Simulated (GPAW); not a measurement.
**NaHO (R3m): G0W0 on several meshes in GPAW**

How does the mesh move the gap of NaHO (R3m)?

Calculated with GPAW 26.7.0; LDA and many-body steps on it, plane waves.

This is a report of a sequence of runs, with most program output left out.

### Step 1. The structure

The structure is trigonal, space group R3m (No. 160). Conventional cell: a = 3.811 Å, b = 3.811 Å, c = 7.622 Å, α = 90.00°, β = 90.00°, γ = 120.00°. Nearest to Na lie 3 H at 2.26 Å and 6 O at 2.44 to 2.65 Å. H has 1 O at 0.97 Å and 3 Na at 2.26 Å nearest. O has 1 H at 0.97 Å and 6 Na at 2.44 to 2.65 Å nearest. Farther neighbours and most contacts between anions are not listed.

As a file:

```
Na H O
1.0
     1.90565    1.10023    2.54051
    -1.90565    1.10023    2.54051
     0.00000   -2.20046    2.54051
Na H O
1 1 1
Direct
  0.01403 0.01403 0.01403
  0.61331 0.61331 0.61331
  0.48587 0.48587 0.48587
```

The cell and positions are those that the Materials Project relaxed with its own functionals (PBE, PBE+U or r2SCAN), kept fixed.

### Step 2. Empty states on the mesh, 4×4×4 mesh, 215 bands

This step: GPAW 26.7.0; DFT, LDA, plane waves, PAW.

The sums over transitions need many empty states on a uniform mesh; this step solves for them.

run.py reads:

```python
import json
import numpy as np
from gpaw.mpi import world
from gpaw import GPAW

calc = GPAW('gs.gpw').fixed_density(kpts={'size': (4, 4, 4), 'gamma': True},
    parallel={'domain': 1, 'band': 1},
    txt='nscf.txt')
calc.diagonalize_full_hamiltonian(nbands=215)
calc.write('full.gpw', mode='all')
res = {}
kpts = calc.get_ibz_k_points()
res['kpts'] = kpts
res['eigenvalues'] = [calc.get_eigenvalues(kpt=k) for k in range(len(kpts))]
res['n_electrons'] = calc.get_number_of_electrons()

if world.rank == 0:
    with open('result.json', 'w') as f:
        json.dump(res, f, default=lambda x: x.tolist())
```

Started as:

```
mpirun -n 4 gpaw python run.py
```

Run time: 9.1 s. Hardware: 4 MPI ranks of Arm Neoverse V1, shared host; peak memory 1.2 GiB.

This step gave:

- gap: 3.081 eV
- k of the valence top: 0, 0, 0
- k of the conduction bottom: 0, 0, 0
- least direct gap: 3.081 eV
- k points computed: 13
- lowest point of the top converged band, above the valence top: 194.5443 eV

On this mesh the gap is 3.081 eV.

### Step 3. 4×4×4

Now the one-shot GW correction: screening in the RPA, then the self-energy of the levels asked for.

This step: G0W0 on LDA, plane waves, PAW.

run.py reads:

```python
import json
import numpy as np
from gpaw.mpi import world
from gpaw.response.g0w0 import G0W0

gw = G0W0('full.gpw',
    filename='gw',
    kpts=[0],
    bands=(5, 9),
    ecut=60,
    nbands=33,
    integrate_gamma='WS',
    ppa=True)
gw.calculate()
res = {mode: {k: v for k, v in r.items() if k != 'sigma_eskwn'}
       for mode, r in gw.all_results.items()}

if world.rank == 0:
    with open('result.json', 'w') as f:
        json.dump(res, f, default=lambda x: x.tolist())
```

Started as:

```
mpirun -n 4 gpaw python run.py
```

Run time: 7.4 s. Hardware: 4 MPI ranks; peak memory 1 GiB; 29 s of CPU time.

Numbers from this step:

```
G0W0 gap on the points computed              : 5.788 eV
least direct G0W0 gap on the computed points : 5.788 eV
Z at the valence top                         : 0.7940
Z at the conduction bottom                   : 0.8651
starting gap on the mesh                     : 3.081 eV
k of the valence top                         : 0, 0, 0
k of the conduction bottom                   : 0, 0, 0
```

The gap on the mesh goes from 3.08 eV to 5.79 eV, a correction of +2.71 eV.

### Step 4. Empty states on the mesh, 6×6×6 mesh, 43 bands

This step: DFT, LDA, plane waves, PAW.

run.py reads:

```python
import json
import numpy as np
from gpaw.mpi import world
from gpaw import GPAW

calc = GPAW('gs.gpw').fixed_density(kpts={'size': (6, 6, 6), 'gamma': True},
    nbands=50,
    convergence={'bands': 43},
    txt='nscf.txt')
calc.write('full.gpw', mode='all')
res = {}
kpts = calc.get_ibz_k_points()
res['kpts'] = kpts
res['eigenvalues'] = [calc.get_eigenvalues(kpt=k) for k in range(len(kpts))]
res['n_electrons'] = calc.get_number_of_electrons()

if world.rank == 0:
    with open('result.json', 'w') as f:
        json.dump(res, f, default=lambda x: x.tolist())
```

Started as:

```
mpirun -n 4 gpaw python run.py
```

It took 9.4 s on 4 MPI ranks; peak memory 0.76 GiB.

This step gave:

```
gap                                                           : 3.081 eV
k of the valence top                                          : 0, 0, 0
k of the conduction bottom                                    : 0, 0, 0
least direct gap                                              : 3.081 eV
k points computed                                             : 32
lowest point of the top converged band, above the valence top : 55.5704 eV
```

On this mesh the gap is 3.081 eV.

### Step 5. 6×6×6

This step: G0W0 on LDA, plane waves, PAW.

run.py reads:

```python
import json
import numpy as np
from gpaw.mpi import world
from gpaw.response.g0w0 import G0W0

gw = G0W0('full.gpw',
    filename='gw',
    kpts=[0],
    bands=(5, 9),
    ecut=60,
    nbands=33,
    integrate_gamma='WS',
    ppa=True)
gw.calculate()
res = {mode: {k: v for k, v in r.items() if k != 'sigma_eskwn'}
       for mode, r in gw.all_results.items()}

if world.rank == 0:
    with open('result.json', 'w') as f:
        json.dump(res, f, default=lambda x: x.tolist())
```

Started as:

```
mpirun -n 4 gpaw python run.py
```

Wall time 32 s (4 MPI ranks); peak memory 1 GiB.

This step gave:

| Property | Result |
| --- | --- |
| G0W0 gap on the points computed | 5.780 eV |
| least direct G0W0 gap on the computed points | 5.780 eV |
| Z at the valence top | 0.7946 |
| Z at the conduction bottom | 0.8665 |
| starting gap on the mesh | 3.081 eV |
| k of the valence top | 0, 0, 0 |
| k of the conduction bottom | 0, 0, 0 |

Against G0W0 in GPAW (4×4×4 mesh, 33 bands, screening to 60 eV, Godby-Needs plasmon pole), the gap moves by −0.008 eV.

### Step 6. The runs together

Times are wall times on 4 MPI ranks of Arm Neoverse V1, shared host, good to a factor of about two.

| run | mesh | bands | screening cutoff (eV) | DFT gap (eV) | gap on the mesh (eV) | direct (eV) | time |
| --- | --- | --- | --- | --- | --- | --- | --- |
| 4×4×4 | 4×4×4 | 33 | 60 | 3.081 | 5.788 | 5.788 | 7.4 s |
| 6×6×6 | 6×6×6 | 33 | 60 | 3.081 | 5.780 | 5.780 | 32 s |

### Step 7. Outcome

```json
{
  "4×4×4": "5.788 eV",
  "6×6×6": "5.780 eV",
  "known limits": "not at the basis limit; coarse k mesh"
}
```

In words: 6×6×6: −0.008 eV against 4×4×4. Bands and cutoff are finite, so the gap is not at the basis limit. The miss can reach some tenths of an eV and take either sign; the mesh is an error of its own. These stock PAW sets were not made for GW. In the G0W0 runs levels were corrected at 1 k point alone, so a gap called «on the mesh» is the least over those, and an edge elsewhere would be missed. The 4×4×4 mesh is coarse for this cell, which bears on the long-range parts of exchange and screening.

[Paths, hosts, dates, memory and timing lines, banners, echoed tables and standing remarks are left out of the program output.]

[Logs are printed without paths, hosts, clocks, repeated set-up lines and the standing remarks that a program may print on its own settings, such as how far it seeks lower states.]

[Runs of the session that timed out or met a known fault of the program may be left out.]

[Hosts, paths, dates, database ids (printed as entryN), source tags and the programs' standing remarks are cut or masked in the printed files.]
